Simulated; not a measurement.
# Collinear magnetic orders of Gd2SeO2, part 2 of 2

A self-consistent run ends on one state, which hangs on the start. Several orders of Gd2SeO2 are therefore started and their energies compared.

Plane-wave spin-polarised DFT; first run at LDA with U = 3.6 eV on Gd f; each input names its own settings.

So far. Step 2 (Start 1: ferro ++): The run ends ferromagnetic, with moments up to 6.82 μB. Step 3 (Order 2, typed as antiferro +−): The run ends antiferromagnetic, with moments up to 6.82 μB, 1.38 meV an atom below the first run in free energy.

## (4) Run 3 (antiferro q=(0,1/2,0) +−+−)

Level of this step: LDA with U = 3.6 eV on Gd f; plane-wave spin-polarised DFT, collinear, default PAW files, self-consistent single point.

Wavevectors q are in fractions of the reciprocal vectors of the first cell as typed.

The cell is doubled to 10 atoms to hold this order.

input.yaml reads:

```yaml
crystal:
  lattice:
    - [3.873, 0.0, 0.0]
    - [-3.873, 6.7082327778, 0.0]
    - [0.0, 0.0, 6.854]
  atoms:
    - { symbol: Gd, position: [0.3333333333, 0.3333333334, 0.29], spin: 7.0 }
    - { symbol: Gd, position: [0.3333333333, 0.8333333333, 0.29], spin: -7.0 }
    - { symbol: Gd, position: [0.6666666667, 0.1666666666, 0.71], spin: 7.0 }
    - { symbol: Gd, position: [0.6666666667, 0.6666666666, 0.71], spin: -7.0 }
    - { symbol: Se, position: [0.0, 0.0, 0.0] }
    - { symbol: Se, position: [0.0, 0.5, 0.0] }
    - { symbol: O, position: [0.3333333333, 0.3333333334, 0.62] }
    - { symbol: O, position: [0.3333333333, 0.8333333333, 0.62] }
    - { symbol: O, position: [0.6666666667, 0.1666666666, 0.38] }
    - { symbol: O, position: [0.6666666667, 0.6666666666, 0.38] }
magnetization:
  spin_polarized: true
kpoints:
  mp_grid: { grid: [10, 5, 6] }
hamiltonian:
  xc: lda
  hubbard:
    sites: [{ species: Gd, l: f, u_eff: 3.6 }]
    projectors: ortho-atomic
scf:
  occupations: { method: fermi_dirac, width: 0.1 }
  lower_state_search: "off"
checkpoint:
  write: ground.run
  compress: false
  write_wavefunctions: false
  write_every: 100000
```

On the command line:

```sh
$ dft run input.yaml --threads 4 --pin off --max-ram 8192MiB --backend cpu --events-out ev --progress --plain --runs-dir out
```

Numbers of over 12 decimals in the logs are rounded to 6 here.

Log:

```text
[...]
Crystal: 10 atoms, lattice volume = 178.074 Å³
Basis set: ecut = 420 eV, 3509 PW (Γ)
Bands: 94, of which v1, the nominal top of the filled ones, is band 64 counted from 1 (63 counted from 0)
Symmetry: 4 space group operations
[...]
k-points: 96 of 300
[...]
Starting moments: Σ|m| = 28 μB on 4 of 10 sites
[...]
Free energy (F): -49515.537334 eV
[...]
Internal energy: -49515.537326 eV  (E = F + TS)
E sigma→0 (E₀):  -49515.537330 eV
Entropy (-TS):   -0.000008 eV (-0.001 meV/atom)
Fermi energy:    12.744662 eV
[...]
Occupation matrices written to <dir>
[key lines of the parts left out:]
SCF converged after 13 iterations
Magnetization: -0.0000 μB (64.0000 up, 64.0000 down)
```

It took 67 s on 4 threads of Arm Neoverse V2, shared host; peak memory 2.7 GiB.

Site moment by atom:

| atom | site moment (μB) |
| --- | --- |
| Gd1 | 6.82 |
| Gd2 | -6.82 |
| Gd3 | 6.82 |
| Gd4 | -6.82 |
| Se5 | 0.00 |
| Se6 | 0.00 |
| O7 | -0.01 |
| O8 | 0.01 |
| O9 | -0.01 |
| O10 | 0.01 |

The run ends antiferromagnetic, with moments up to 6.82 μB, 1.36 meV an atom below the first run in free energy.

## (5) Order 4, typed as antiferro q=(0,1/2,1/2) +−+−

The density is converged from the given moments; the state reached depends on that start.

This order needs a doubled cell of 10 atoms.

This run holds the same structure in another cell (c 6.854 → 7.873 Å, α 90.0 → 60.5°, β 90.0 → 104.2°).

input.yaml, the sections that differ from step 4:

```yaml
crystal:
  lattice:
    - [3.873, 0.0, 0.0]
    - [-3.873, 6.7082327778, 0.0]
    - [-1.9365, 3.3541163889, 6.854]
  atoms:
    - { symbol: Gd, position: [0.3333333333, 0.1883333334, 0.29], spin: 7.0 }
    - { symbol: Gd, position: [0.3333333333, 0.6883333333, 0.29], spin: -7.0 }
    - { symbol: Gd, position: [0.6666666667, 0.8116666666, 0.71], spin: 7.0 }
    - { symbol: Gd, position: [0.6666666667, 0.3116666666, 0.71], spin: -7.0 }
    - { symbol: Se, position: [0.0, 0.0, 0.0] }
    - { symbol: Se, position: [0.0, 0.5, 0.0] }
    - { symbol: O, position: [0.3333333333, 0.0233333333, 0.62] }
    - { symbol: O, position: [0.3333333333, 0.5233333333, 0.62] }
    - { symbol: O, position: [0.6666666667, 0.9766666666, 0.38] }
    - { symbol: O, position: [0.6666666667, 0.4766666666, 0.38] }
kpoints:
  mp_grid: { grid: [10, 5, 10] }
# magnetization, hamiltonian, scf, checkpoint: as in step 4
```

Log:

```text
[...]
Crystal: 10 atoms, lattice volume = 178.074 Å³
Basis set: ecut = 420 eV, 3495 PW (Γ)
Bands: 94, of which v1, the nominal top of the filled ones, is band 64 counted from 1 (63 counted from 0)
Symmetry: 4 space group operations
[...]
k-points: 141 of 500
[...]
Starting moments: Σ|m| = 28 μB on 4 of 10 sites
[...]
Free energy (F): -49515.532999 eV
[...]
Internal energy: -49515.532991 eV  (E = F + TS)
E sigma→0 (E₀):  -49515.532995 eV
Entropy (-TS):   -0.000008 eV (-0.001 meV/atom)
Fermi energy:    12.744334 eV
[...]
Occupation matrices written to <dir>
[key lines of the parts left out:]
SCF converged after 13 iterations
Magnetization: -0.0000 μB (64.0000 up, 64.0000 down)
```

Wall time 79 s (4 threads); peak memory 3.7 GiB; 5.3 min of CPU time.

The run ends antiferromagnetic, with moments up to 6.82 μB, 0.925 meV an atom below the first run in free energy.

## (6) Order 5, typed as antiferro q=(0,1/2,1/2) +−−+

The density is converged from the given moments; the state reached depends on that start.

The cell is doubled to 10 atoms to hold this order.

Edit input.yaml of step 5 so:

```diff
@@ -8,4 +8,4 @@
     - { symbol: Gd, position: [0.3333333333, 0.6883333333, 0.29], spin: -7.0 }
-    - { symbol: Gd, position: [0.6666666667, 0.8116666666, 0.71], spin: 7.0 }
-    - { symbol: Gd, position: [0.6666666667, 0.3116666666, 0.71], spin: -7.0 }
+    - { symbol: Gd, position: [0.6666666667, 0.8116666666, 0.71], spin: -7.0 }
+    - { symbol: Gd, position: [0.6666666667, 0.3116666666, 0.71], spin: 7.0 }
     - { symbol: Se, position: [0.0, 0.0, 0.0] }
```

Log:

```text
[...]
Crystal: 10 atoms, lattice volume = 178.074 Å³
Basis set: ecut = 420 eV, 3495 PW (Γ)
Bands: 94, of which v1, the nominal top of the filled ones, is band 64 counted from 1 (63 counted from 0)
Symmetry: 4 space group operations
[...]
k-points: 141 of 500
[...]
Starting moments: Σ|m| = 28 μB on 4 of 10 sites
[...]
Free energy (F): -49515.539479 eV
[...]
Internal energy: -49515.539471 eV  (E = F + TS)
E sigma→0 (E₀):  -49515.539475 eV
Entropy (-TS):   -0.000008 eV (-0.001 meV/atom)
Fermi energy:    12.742713 eV
[...]
Occupation matrices written to <dir>
[key lines of the parts left out:]
SCF converged after 13 iterations
Magnetization: 0.0000 μB (64.0000 up, 64.0000 down)
```

It took 82 s on 4 threads; peak memory 3.7 GiB; 5.4 min of CPU time.

The run ends antiferromagnetic, with moments up to 6.82 μB, 1.57 meV an atom below the first run in free energy.

## (7) Ranking

Lowest of the starts tried; no proof of the ground state. Ranking, by row:

| typed order | final state | order kept | energy over the lowest (meV an atom) | energy (meV a magnetic atom) | largest moment (μB) | net moment (μB a cell) | atoms |
| --- | --- | --- | --- | --- | --- | --- | --- |
| antiferro q=(0,1/2,1/2) +--+ | antiferromagnetic | yes | 0 | 0 | 6.82 | 0 | 10 |
| antiferro +- | antiferromagnetic | yes | 0.192 | 0.481 | 6.82 | 0 | 5 |
| antiferro q=(0,1/2,0) +-+- | antiferromagnetic | yes | 0.214 | 0.536 | 6.819 | 0 | 10 |
| antiferro q=(0,1/2,1/2) +-+- | antiferromagnetic | yes | 0.648 | 1.62 | 6.817 | 0 | 10 |
| ferro ++ | ferromagnetic | yes | 1.573 | 3.932 | 6.818 | 14 | 5 |

## (8) Outcome

| Item | Value |
| --- | --- |
| lowest state found | antiferromagnetic (typed antiferro q=(0,1/2,1/2) +−−+) |
| largest site moment in that state | 6.82 μB |
| net moment a cell in that state | 0 μB |
| next state | antiferromagnetic, 0.481 meV a magnetic atom higher |

What this shows: Of the runs that finished, the antiferromagnetic state from the start «antiferro q=(0,1/2,1/2) +−−+» lies lowest, with moments up to 6.82 μB, 0.48 meV a magnetic atom below the next, another antiferromagnetic state. The two lowest states lie so close that the mesh, the functional or spin–orbit coupling could swap them. The moments on Gd change by no more than 1 % between the orders, so they keep their size.

**Limits.** The k meshes of the cells are not all equivalent, which blurs small differences. Only 5 distinct collinear end states were compared; further patterns, canted and longer-period orders are not in the ranking. The cell is a database entry; whether it is the phase that this substance takes at low temperature was not checked, so the results belong to this structure alone. The program's own search for lower states was off in the run that this rests on. The 4f shell is half filled, so it carries no orbital moment to first order.

[Logs and program files are shortened in this print: banners, set-up blocks, solver, clock and traceback lines can be left out without a mark of their own.]

[Logs are printed without paths, hosts, clocks, repeated set-up lines and the standing remarks that a program may print on its own settings, such as how far it seeks lower states.]

[Hosts, paths, dates, database ids (printed as entryN), source tags and the programs' standing remarks are cut or masked in the printed files.]

[Where a cell is said to come from a database of computed structures, the database is the Materials Project.]
